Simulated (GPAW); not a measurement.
**WSe2 (P6_3/mmc): G0W0 with GPAW, start to end**

Wanted: ground state, empty states, screening and self-energy for WSe2 (P6_3/mmc).

Calculated with GPAW 26.7.0; PBE and many-body steps on it, plane waves.

The database entry behind the starting cell differs from later determinations by our own check (a about 0.2 % long), so it need not match the best structure at ambient conditions.

## Step 1: Starting point

Symmetry: P6_3/mmc, No. 194, hexagonal system. Conventional cell: a = 3.290 Å, b = 3.290 Å, c = 12.970 Å, α = 90.00°, β = 90.00°, γ = 120.00°. W has 6 Se at 2.53 Å nearest. Nearest to Se lie 3 W at 2.53 Å. Farther neighbours and most contacts between anions are not listed.

The cell and positions come from the Crystallography Open Database and are kept as given unless a step says otherwise. Spin-orbit coupling is left out unless a step names it.

## Step 2: Ground state

This step: GPAW 26.7.0; DFT, PBE, plane waves, PAW.

The ground-state density comes first.

Input file run.py:

```python
import json
import numpy as np
from gpaw.mpi import world
from ase import Atoms
from gpaw import GPAW, PW, FermiDirac

atoms = Atoms(['W', 'W', 'Se', 'Se', 'Se', 'Se'],
    cell=[[3.2900000000, 0.0000000000, 0.0000000000],
      [-1.6450000000, 2.8492235785, 0.0000000000],
      [0.0000000000, 0.0000000000, 12.9700000000]],
    scaled_positions=[[0.3333333333, 0.6666666667, 0.2500000000],
      [0.6666666667, 0.3333333333, 0.7500000000],
      [0.3333333333, 0.6666666667, 0.6210000000],
      [0.6666666667, 0.3333333333, 0.1210000000],
      [0.3333333333, 0.6666666667, 0.8790000000],
      [0.6666666667, 0.3333333333, 0.3790000000]],
    pbc=(True, True, True))
calc = GPAW(mode=PW(450),
    xc='PBE',
    kpts={'size': (9, 9, 2), 'gamma': True},
    occupations=FermiDirac(0.001),
    nbands=-9,
    convergence={'density': 1e-6, 'bands': -3},
    maxiter=100,
    txt='gs.txt')
atoms.calc = calc
res = {'energy': atoms.get_potential_energy()}
kpts = calc.get_ibz_k_points()
res['kpts'] = kpts
res['eigenvalues'] = [calc.get_eigenvalues(kpt=k) for k in range(len(kpts))]
res['n_electrons'] = calc.get_number_of_electrons()
calc.write('gs.gpw')

if world.rank == 0:
    with open('result.json', 'w') as f:
        json.dump(res, f, default=lambda x: x.tolist())
```

The run is started by

```console
$ mpirun -n 4 gpaw python run.py
```

Numbers of over 12 decimals in the logs are rounded to 6 here.

Log:

```text
__  _  _
 | _ |_)|_||  |
 |__||  | ||/\| - 26.7.0

Input parameters:
  mode=PW(ecut=450.000000),
  convergence={'density': 1e-06, 'bands': -3},
  kpts=MonkhorstPack(size=(9, 9, 2), gamma=True),
  maxiter=100,
  nbands=-9,
  occupations=Occupations(name='fermi-dirac', width=0.001, fixmagmom=False),
  xc=XC(name='PBE')
  [... matrices ...]
Diagonalizing LCAO Hamiltonian
Converting LCAO to pw mode

        Se

           W

        Se

           Se

        W

           Se

Atoms  # Å, Bohr magnetons
|   | symbol |         x |        y |         z |    initial magnetic moments |
| 0 |      W | -0.000000 | 1.899482 |  3.242500 | ( 0.0000,  0.0000,  0.0000) |
| 1 |      W |  1.645000 | 0.949741 |  9.727500 | ( 0.0000,  0.0000,  0.0000) |
| 2 |     Se | -0.000000 | 1.899482 |  8.054370 | ( 0.0000,  0.0000,  0.0000) |
| 3 |     Se |  1.645000 | 0.949741 |  1.569370 | ( 0.0000,  0.0000,  0.0000) |
| 4 |     Se | -0.000000 | 1.899482 | 11.400630 | ( 0.0000,  0.0000,  0.0000) |
| 5 |     Se |  1.645000 | 0.949741 |  4.915630 | ( 0.0000,  0.0000,  0.0000) |

Unit cell  # Å
| periodic |         x |        y |         z |   lengths |     angles |
|      yes |  3.290000 | 0.000000 |  0.000000 |  3.290000 |  90.000000 |
|      yes | -1.645000 | 2.849224 |  0.000000 |  3.290000 |  90.000000 |
|      yes |  0.000000 | 0.000000 | 12.970000 | 12.970000 | 120.000000 |

Number of symmetries: 12
Symmetry operations  # r_c * U_cc + t_c -> r_c
|    | kind |            matrix            |
|  0 |  σ   |  1, 1, 0,  0,-1, 0,  0, 0, 1 |
|  1 |  S6  |  1, 1, 0, -1, 0, 0,  0, 0,-1 |
|  2 |  E   |  1, 0, 0,  0, 1, 0,  0, 0, 1 |
|  3 |  C2  |  1, 0, 0, -1,-1, 0,  0, 0,-1 |
|  4 |  C2  |  0, 1, 0,  1, 0, 0,  0, 0,-1 |
|  5 |  C3  |  0, 1, 0, -1,-1, 0,  0, 0, 1 |
|  6 |  S6  |  0,-1, 0,  1, 1, 0,  0, 0,-1 |
|  7 |  σ   |  0,-1, 0, -1, 0, 0,  0, 0, 1 |
|  8 |  σ   | -1, 0, 0,  1, 1, 0,  0, 0, 1 |
|  9 |  i   | -1, 0, 0,  0,-1, 0,  0, 0,-1 |
| 10 |  C3  | -1,-1, 0,  1, 0, 0,  0, 0, 1 |
| 11 |  C2  | -1,-1, 0,  0, 1, 0,  0, 0,-1 |

BZ-sampling:
  Number of BZ points: 162
  Number of IBZ points: 24

  Monkhorst-Pack size: [9, 9, 2]
  Monkhorst-Pack shift: [0.0, 0.0, 0.25]

K-points  # in reciprocal-cell coordinates
|     |                                coordinates |     weight |
|   0 | (  0.00000000,   0.00000000,   0.00000000) | 0.00617284 |
|   1 | (  0.00000000,   0.00000000,   0.50000000) | 0.00617284 |
|   2 | (  0.11111111,   0.00000000,   0.00000000) | 0.03703704 |
|   3 | (  0.11111111,   0.00000000,   0.50000000) | 0.03703704 |
|   4 | (  0.22222222,  -0.11111111,   0.00000000) | 0.03703704 |
|   5 | (  0.22222222,  -0.11111111,   0.50000000) | 0.03703704 |
|   6 | (  0.22222222,   0.00000000,   0.00000000) | 0.03703704 |
|   7 | (  0.22222222,   0.00000000,   0.50000000) | 0.03703704 |
|   8 | (  0.33333333,  -0.11111111,   0.00000000) | 0.07407407 |
|   9 | (  0.33333333,  -0.11111111,   0.50000000) | 0.07407407 |
| ... |                                            |            |
|  23 | (  0.44444444,   0.44444444,   0.50000000) | 0.03703704 |

Plane wave coefficients: 2651
Cutoff: 450.000000 eV

Spin-components: 1 (collinear spins)
Bands:           35
Projectors:      32
Spin-degeneracy: 2
Datatype:        complex128

  Storage: CPU
  Wave functions: 35_441_280 bytes (8_860_320 per core)
  Projectors: 26_327_808 bytes (6_581_952 per core)
  [... matrices ...]
Parallelization:
  kpt:    4
  domain: 1
  band:   1

Density:
  Valence electrons: 52.0
  Components: 1
  Grid points: [18 18 64]
  Charge: 0.0  # |e|

Potential:
  Grid points: [18 18 64]

species:
  W:
    name:    Tungsten
    Z:       74.0
    valence: 14
    core:    60
    charge:  0.0  # [|e|]
    compensation charges:
      type: gauss
      rc: 0.40  # [Å]
      lmax: 2
    cutoffs:
      filter: 2.36  # [Å]
      core: 3.02  # [Å]
    projectors
    | kind |    occ | energy [eV] | rcut [Å] |
    |   5s |  2.000 |     -78.830 |    1.344 |
    |   6s |  2.000 |      -5.697 |    1.344 |
    |   5p |  6.000 |     -43.233 |    1.355 |
    |   6p |  0.000 |      -1.367 |    1.355 |
    |   5d |  4.000 |      -4.494 |    1.228 |
    |    d |        |      22.717 |    1.228 |

    Using partial waves for W as LCAO basis

  Se:
    name:    Selenium
    Z:       34.0
    valence: 6
    core:    28
    charge:  0.0  # [|e|]
    compensation charges:
      type: gauss
      rc: 0.27  # [Å]
      lmax: 2
    cutoffs:
      filter: 1.77  # [Å]
      core: 2.67  # [Å]
    projectors
    | kind |    occ | energy [eV] | rcut [Å] |
    |   4s |  2.000 |     -17.277 |    0.847 |
    |   4p |  4.000 |      -6.512 |    1.005 |
    |    s |        |       9.935 |    0.847 |
    |    p |        |      20.699 |    1.005 |
    |    d |        |       0.000 |    0.847 |

    Using partial waves for Se as LCAO basis

Reference energy: -1141957.471832  # eV

eigensolver:
  PPCG
  Converge bands: -3
  niter=2

density mixing:
  MSR1-Mixer
  Pratt-step length: 0.05
  Maximum mixing coefficient: 0.75
  Old densities: 10
  SVD Regularization: 0.005
  Good broyden scale: 1.0
  Trust region scale: 1.0
  Backstep threshold: 4.0
  History deletion threshold: 6.0
  Fourier metric: weight=20.0, sigma=0.015

occupation numbers:
  Fermi-Dirac:
    width: 0.0010  # eV

poisson solver:
  ecut: 3600.000000  # eV

xc functional:
  name: PBE with 2 nearest neighbor stencil

Initialization done in: 1.657 s

convergence criteria:
- Maximum integral of absolute [dens]ity change: 1e-06 electrons / valence electron
- Maximum [total energy] change in last 3 cyles: 0.0005 eV / valence electron
- Maximum integral of absolute [eigenst]ate change: 4e-08 eV^2 / valence electron
maximum number of iterations: 100

SCF iterations
|iter     |     time |      energy | eigst |  dens |
|iter:   1|  |  -40.732693 | +0.33 |       |
|iter:   2|  |  -40.700659 | -1.35 | -1.24 |
|iter:   3|  |  -41.316700 | -0.93 | -1.26 |
|iter:   4|  |  -40.796320 | -0.42 | -1.26 |
|iter:   5|  |  -40.349874 | -1.38 | -1.38 |
|iter:   6|  |  -40.354430 | -3.17 | -2.03 |
|iter:   7|  |  -40.354146c| -4.26 | -2.85 |
|iter:   8|  |  -40.354163c| -5.56 | -3.46 |
|iter:   9|  |  -40.354164c| -6.64 | -4.12 |
|iter:  10|  |  -40.354164c| -6.61 | -4.68 |
|iter:  11|  |  -40.354164c| -7.16 | -4.55 |
|iter:  12|  |  -40.354164c| -8.01c| -5.39 |
|iter:  13|  |  -40.354164c| -8.83c| -6.17c|

Converged in 13 steps
SCF loop duration: 4.980 s (0.383 s/step)
Energy contributions relative to reference atoms: (reference = -1141957.471832)
  [... matrices ...]
Energy contributions:
  Kinetic:          48.230593
  Coulomb:         -48.543727
  Zero:             -0.236986
  External:          0.000000
  Xc:              -39.804043
  Entropy:          -0.000000
  Spinorbit:         0.000000
  ----------------------------
  Free energy:     -40.354164
  Extrapolated:    -40.354164

dipole moment: (0.000028, 0.000048, 0.000217)  # |e|*Ang

Fermi level: 9.360
Eigenvalues  # (at kpt = [0.000, 0.000, 0.000])
| band index |      eig [eV] | occ [0-2] |
|          0 |       -65.414 |     2.000 |
|        ... |               |           |
|         18 |         6.046 |     2.000 |
|         19 |         7.155 |     2.000 |
|         20 |         7.155 |     2.000 |
|         21 |         7.210 |     2.000 |
|         22 |         7.210 |     2.000 |
|         23 |         7.602 |     2.000 |
|         24 |         7.640 |     2.000 |
|         25 |         8.714 |     2.000 |
|         26 |        11.344 |     0.000 |
[...]
|         30 |        11.438 |     0.000 |
|         31 |        11.438 |     0.000 |
|         32 |        11.647 |     0.000 |
|         33 |        11.647 |     0.000 |
|         34 |        13.214 |     0.000 |

Gap: 1.062 eV
Transition (v -> c):
  (s=0, k=0, n=25, [0.00, 0.00, 0.00]) -> (s=0, k=8, n=26, [0.33, -0.11, 0.00])
Direct/indirect transitions are different
Direct gap: 1.524 eV
Transition at: (s=0, k=12, n=25, [0.33, 0.33, 0.00])
# Writing to gs.gpw (mode='')
  [... matrices ...]
```

Elapsed: 7.9 s, on 4 MPI ranks of AMD EPYC 9R45, shared host; peak memory 0.82 GiB; 31 s of CPU time.

Numbers from this step:

```yaml
total_energy: -40.35 eV
gap: 1.062 eV
k_of_the_valence_top: 0, 0, 0
k_of_the_conduction_bottom: 0.3333, -0.1111, 0
least_direct_gap: 1.524 eV
```

The gap is indirect, with the least direct gap 0.46 eV higher.

## Step 3: Bands along the symmetry lines

Levels along a band path, at the cheap level, show where the edges lie and whether the meshes to come will hold them.

Input file run.py:

```python
import json
import numpy as np
from gpaw.mpi import world
from gpaw import GPAW

path = [[0.000000, 0.000000, 0.000000],
    [0.062500, 0.000000, 0.000000],
    [0.125000, 0.000000, 0.000000],
    [0.187500, 0.000000, 0.000000],
    [0.250000, 0.000000, 0.000000],
    [0.312500, 0.000000, 0.000000],
    [0.375000, 0.000000, 0.000000],
    [0.437500, 0.000000, 0.000000],
    [0.500000, 0.000000, 0.000000],
    [0.479167, 0.041667, 0.000000],
    [0.458333, 0.083333, 0.000000],
    [0.437500, 0.125000, 0.000000],
    [0.416667, 0.166667, 0.000000],
    [0.395833, 0.208333, 0.000000],
    [0.375000, 0.250000, 0.000000],
    [0.354167, 0.291667, 0.000000],
    [0.333333, 0.333333, 0.000000],
    [0.291667, 0.291667, 0.000000],
    [0.250000, 0.250000, 0.000000],
    [0.208333, 0.208333, 0.000000],
    [0.166667, 0.166667, 0.000000],
    [0.125000, 0.125000, 0.000000],
    [0.083333, 0.083333, 0.000000],
    [0.041667, 0.041667, 0.000000],
    [0.000000, 0.000000, 0.000000],
    [0.000000, 0.000000, 0.062500],
    [0.000000, 0.000000, 0.125000],
    [0.000000, 0.000000, 0.187500],
    [0.000000, 0.000000, 0.250000],
    [0.000000, 0.000000, 0.312500],
    [0.000000, 0.000000, 0.375000],
    [0.000000, 0.000000, 0.437500],
    [0.000000, 0.000000, 0.500000],
    [0.062500, 0.000000, 0.500000],
    [0.125000, 0.000000, 0.500000],
    [0.187500, 0.000000, 0.500000],
    [0.250000, 0.000000, 0.500000],
    [0.312500, 0.000000, 0.500000],
    [0.375000, 0.000000, 0.500000],
    [0.437500, 0.000000, 0.500000],
    [0.500000, 0.000000, 0.500000],
    [0.479167, 0.041667, 0.500000],
    [0.458333, 0.083333, 0.500000],
    [0.437500, 0.125000, 0.500000],
    [0.416667, 0.166667, 0.500000],
    [0.395833, 0.208333, 0.500000],
    [0.375000, 0.250000, 0.500000],
    [0.354167, 0.291667, 0.500000],
    [0.333333, 0.333333, 0.500000],
    [0.291667, 0.291667, 0.500000],
    [0.250000, 0.250000, 0.500000],
    [0.208333, 0.208333, 0.500000],
    [0.166667, 0.166667, 0.500000],
    [0.125000, 0.125000, 0.500000],
    [0.083333, 0.083333, 0.500000],
    [0.041667, 0.041667, 0.500000],
    [0.000000, 0.000000, 0.500000],
    [0.500000, 0.000000, 0.500000],
    [0.500000, 0.000000, 0.437500],
    [0.500000, 0.000000, 0.375000],
    [0.500000, 0.000000, 0.312500],
    [0.500000, 0.000000, 0.250000],
    [0.500000, 0.000000, 0.187500],
    [0.500000, 0.000000, 0.125000],
    [0.500000, 0.000000, 0.062500],
    [0.500000, 0.000000, 0.000000],
    [0.333333, 0.333333, 0.500000],
    [0.333333, 0.333333, 0.437500],
    [0.333333, 0.333333, 0.375000],
    [0.333333, 0.333333, 0.312500],
    [0.333333, 0.333333, 0.250000],
    [0.333333, 0.333333, 0.187500],
    [0.333333, 0.333333, 0.125000],
    [0.333333, 0.333333, 0.062500],
    [0.333333, 0.333333, 0.000000]]
calc = GPAW('gs.gpw').fixed_density(kpts=path,
    symmetry='off',
    nbands=36,
    convergence={'bands': 32},
    txt='bands.txt')
res = {}
kpts = calc.get_ibz_k_points()
res['kpts'] = kpts
res['eigenvalues'] = [calc.get_eigenvalues(kpt=k) for k in range(len(kpts))]
res['n_electrons'] = calc.get_number_of_electrons()

if world.rank == 0:
    with open('result.json', 'w') as f:
        json.dump(res, f, default=lambda x: x.tolist())
```

The run is started by

```console
$ mpirun -n 4 gpaw python run.py
```

Log:

```text
Diagonalizing LCAO Hamiltonian
Converting LCAO to pw mode
convergence criteria:
- Maximum integral of absolute [eigenst]ate change: 4e-08 eV^2 / valence electron
maximum number of iterations: 100

SCF iterations
|iter     |     time |      energy | eigst |  dens |
|iter:   1|  |             | +0.13 |       |
|iter:   2|  |             | -1.42 |       |
|iter:   3|  |             | -2.64 |       |
[...]
|iter:   7|  |             | -6.53 |       |
|iter:   8|  |             | -7.33 |       |
|iter:   9|  |             | -7.93c|       |
SCF steps: 9
  __  _  _
 | _ |_)|_||  |
 |__||  | ||/\| - 26.7.0

Input parameters:
  mode=PW(ecut=450.000000),
  convergence={'bands': 32},
  gpts=array([18, 18, 64]),
  kpts=KPoints(kpts=array([[0.      , 0.      , 0.      ],
         [0.0625  , 0.      , 0.      ],
         [0.125   , 0.      , 0.      ],
         [0.1875  , 0.      , 0.      ],
[...]
[0.479167, 0.041667, 0.      ],
         [0.458333, 0.083333, 0.      ],
[...]
[0.416667, 0.166667, 0.      ],
[...]
[0.5     , 0.      , 0.0625  ],
         [0.5     , 0.      , 0.      ],
[...]
[0.333333, 0.333333, 0.125   ],
         [0.333333, 0.333333, 0.0625  ],
         [0.333333, 0.333333, 0.      ]])),
  maxiter=100,
  nbands=36,
  occupations=Occupations(name='fermi-dirac', width=0.001, fixmagmom=False),
  parallel={},
  symmetry=Symmetry(point_group=False, time_reversal=False),
  xc=XC(name='PBE')
  [... matrices ...]
timing:  # [seconds]
  Total: 0.029  # ━━━━━━━━━━━━━━━━━━━━━━━━━━━━━━━━━━━━━━━━━━━━━━━━━━━━━━━━━━━
```

Elapsed: 13 s, on 4 MPI ranks; peak memory 0.98 GiB.

Numbers from this step:

| Property | Result |
| --- | --- |
| gap | 0.9662 eV |
| k of the valence top | 0, 0, 0 |
| k of the conduction bottom | 0.1667, 0.1667, 0 |
| least direct gap | 1.524 eV |

The gap is 0.966 eV, −0.095 eV from the run before at this level.

Electronic bands along the path, in eV, zero at the top of the highest filled band:

| point | band 23 | band 24 | band 25 | band 26 | band 27 | band 28 | band 29 | band 30 |
| --- | --- | --- | --- | --- | --- | --- | --- | --- |
| Γ | -1.50 | -1.11 | -1.07 | 0.00 | 2.63 | 2.63 | 2.68 | 2.68 |
| halfway | -1.87 | -1.52 | -1.35 | -1.23 | 1.32 | 1.98 | 2.23 | 2.25 |
| M | -1.44 | -1.37 | -1.28 | -1.13 | 2.11 | 2.15 | 2.30 | 2.64 |
| halfway | -2.64 | -2.26 | -0.86 | -0.58 | 1.83 | 1.94 | 2.53 | 2.62 |
| K | -2.55 | -2.55 | -0.45 | -0.21 | 1.31 | 1.31 | 1.89 | 3.07 |
| halfway | -1.71 | -1.49 | -1.15 | -1.11 | 0.97 | 1.85 | 2.02 | 2.04 |
| Γ | -1.50 | -1.11 | -1.07 | 0.00 | 2.63 | 2.63 | 2.68 | 2.68 |
| halfway | -1.51 | -1.51 | -0.55 | -0.05 | 2.63 | 2.63 | 2.65 | 2.65 |
| A | -1.53 | -1.53 | -0.22 | -0.22 | 2.64 | 2.64 | 2.64 | 2.64 |
| halfway | -1.91 | -1.91 | -1.24 | -1.24 | 1.72 | 1.72 | 2.09 | 2.09 |
| L | -1.35 | -1.35 | -1.25 | -1.25 | 2.13 | 2.13 | 2.50 | 2.50 |
| halfway | -2.54 | -2.54 | -0.71 | -0.71 | 1.89 | 1.89 | 2.63 | 2.63 |
| H | -2.73 | -2.73 | -0.35 | -0.35 | 1.31 | 1.31 | 2.43 | 2.43 |
| halfway | -1.67 | -1.67 | -1.12 | -1.12 | 1.36 | 1.36 | 2.14 | 2.14 |
| A | -1.53 | -1.53 | -0.22 | -0.22 | 2.64 | 2.64 | 2.64 | 2.64 |
| jump to L | -1.35 | -1.35 | -1.25 | -1.25 | 2.13 | 2.13 | 2.50 | 2.50 |
| halfway | -1.41 | -1.34 | -1.30 | -1.16 | 2.12 | 2.15 | 2.36 | 2.60 |
| M | -1.44 | -1.37 | -1.28 | -1.13 | 2.11 | 2.15 | 2.30 | 2.64 |
| jump to H | -2.73 | -2.73 | -0.35 | -0.35 | 1.31 | 1.31 | 2.43 | 2.43 |
| halfway | -2.63 | -2.63 | -0.43 | -0.26 | 1.31 | 1.31 | 2.04 | 2.88 |
| K | -2.55 | -2.55 | -0.45 | -0.21 | 1.31 | 1.31 | 1.89 | 3.07 |

## Step 4: Empty states on the mesh, 6×6×1 mesh, 286 bands

The sums over transitions need many empty states on a uniform mesh; this step solves for them.

Input file run.py:

```python
import json
import numpy as np
from gpaw.mpi import world
from gpaw import GPAW

calc = GPAW('gs.gpw').fixed_density(kpts={'size': (6, 6, 1), 'gamma': True},
    parallel={'domain': 1, 'band': 1},
    txt='nscf.txt')
calc.diagonalize_full_hamiltonian(nbands=286)
calc.write('full.gpw', mode='all')
res = {}
kpts = calc.get_ibz_k_points()
res['kpts'] = kpts
res['eigenvalues'] = [calc.get_eigenvalues(kpt=k) for k in range(len(kpts))]
res['n_electrons'] = calc.get_number_of_electrons()

if world.rank == 0:
    with open('result.json', 'w') as f:
        json.dump(res, f, default=lambda x: x.tolist())
```

The run is started by

```console
$ mpirun -n 4 gpaw python run.py
```

Log:

```text
Diagonalizing LCAO Hamiltonian
Converting LCAO to pw mode
convergence criteria:
- Maximum integral of absolute [eigenst]ate change: 4e-08 eV^2 / valence electron
maximum number of iterations: 100

SCF iterations
|iter     |     time |      energy | eigst |  dens |
|iter:   1|  |             | +0.14 |       |
|iter:   2|  |             | -1.47 |       |
|iter:   3|  |             | -2.53 |       |
[...]
|iter:   8|  |             | -6.65 |       |
|iter:   9|  |             | -7.05 |       |
|iter:  10|  |             | -7.87c|       |
SCF steps: 10
  __  _  _
 | _ |_)|_||  |
 |__||  | ||/\| - 26.7.0

Input parameters:
  mode=PW(ecut=450.000000),
  convergence={'density': 1e-06, 'bands': -3},
  gpts=array([18, 18, 64]),
  kpts=MonkhorstPack(size=(6, 6, 1), gamma=True),
  maxiter=100,
  nbands=35,
  occupations=Occupations(name='fermi-dirac', width=0.001, fixmagmom=False),
  parallel={'domain': 1, 'band': 1},
  xc=XC(name='PBE')
Matrix size: 2637x2637
# Writing to full.gpw (mode='all')
  [... matrices ...]

timing:  # [seconds]
  Total: 12.286  # ━━━━━━━━━━━━━━━━━━━━━━━━━━━━━━━━━━━━━━━━━━━━━━━━━━━━━━━━━━
```

Elapsed: 16 s, on 4 MPI ranks; peak memory 2.8 GiB; 64 s of CPU time.

This step gave:

```yaml
gap: 0.9662 eV
k_of_the_valence_top: 0, 0, 0
k_of_the_conduction_bottom: 0.3333, -0.1667, 0
least_direct_gap: 1.524 eV
k_points_computed: 7
lowest_point_of_the_top_converged_band_above_the_valence_top: 83.3490 eV
```

On this mesh the gap is 0.966 eV.

(Continued in part 2 of 2.)

[Paths, hosts, dates, memory and timing lines, banners, echoed tables and standing remarks are left out of the program output.]

[Logs are printed without paths, hosts, clocks, repeated set-up lines and the standing remarks that a program may print on its own settings, such as how far it seeks lower states.]

[Runs of the session that timed out or met a known fault of the program may be left out.]

[Hosts, paths, dates, database ids (printed as entryN), source tags and the programs' standing remarks are cut or masked in the printed files.]
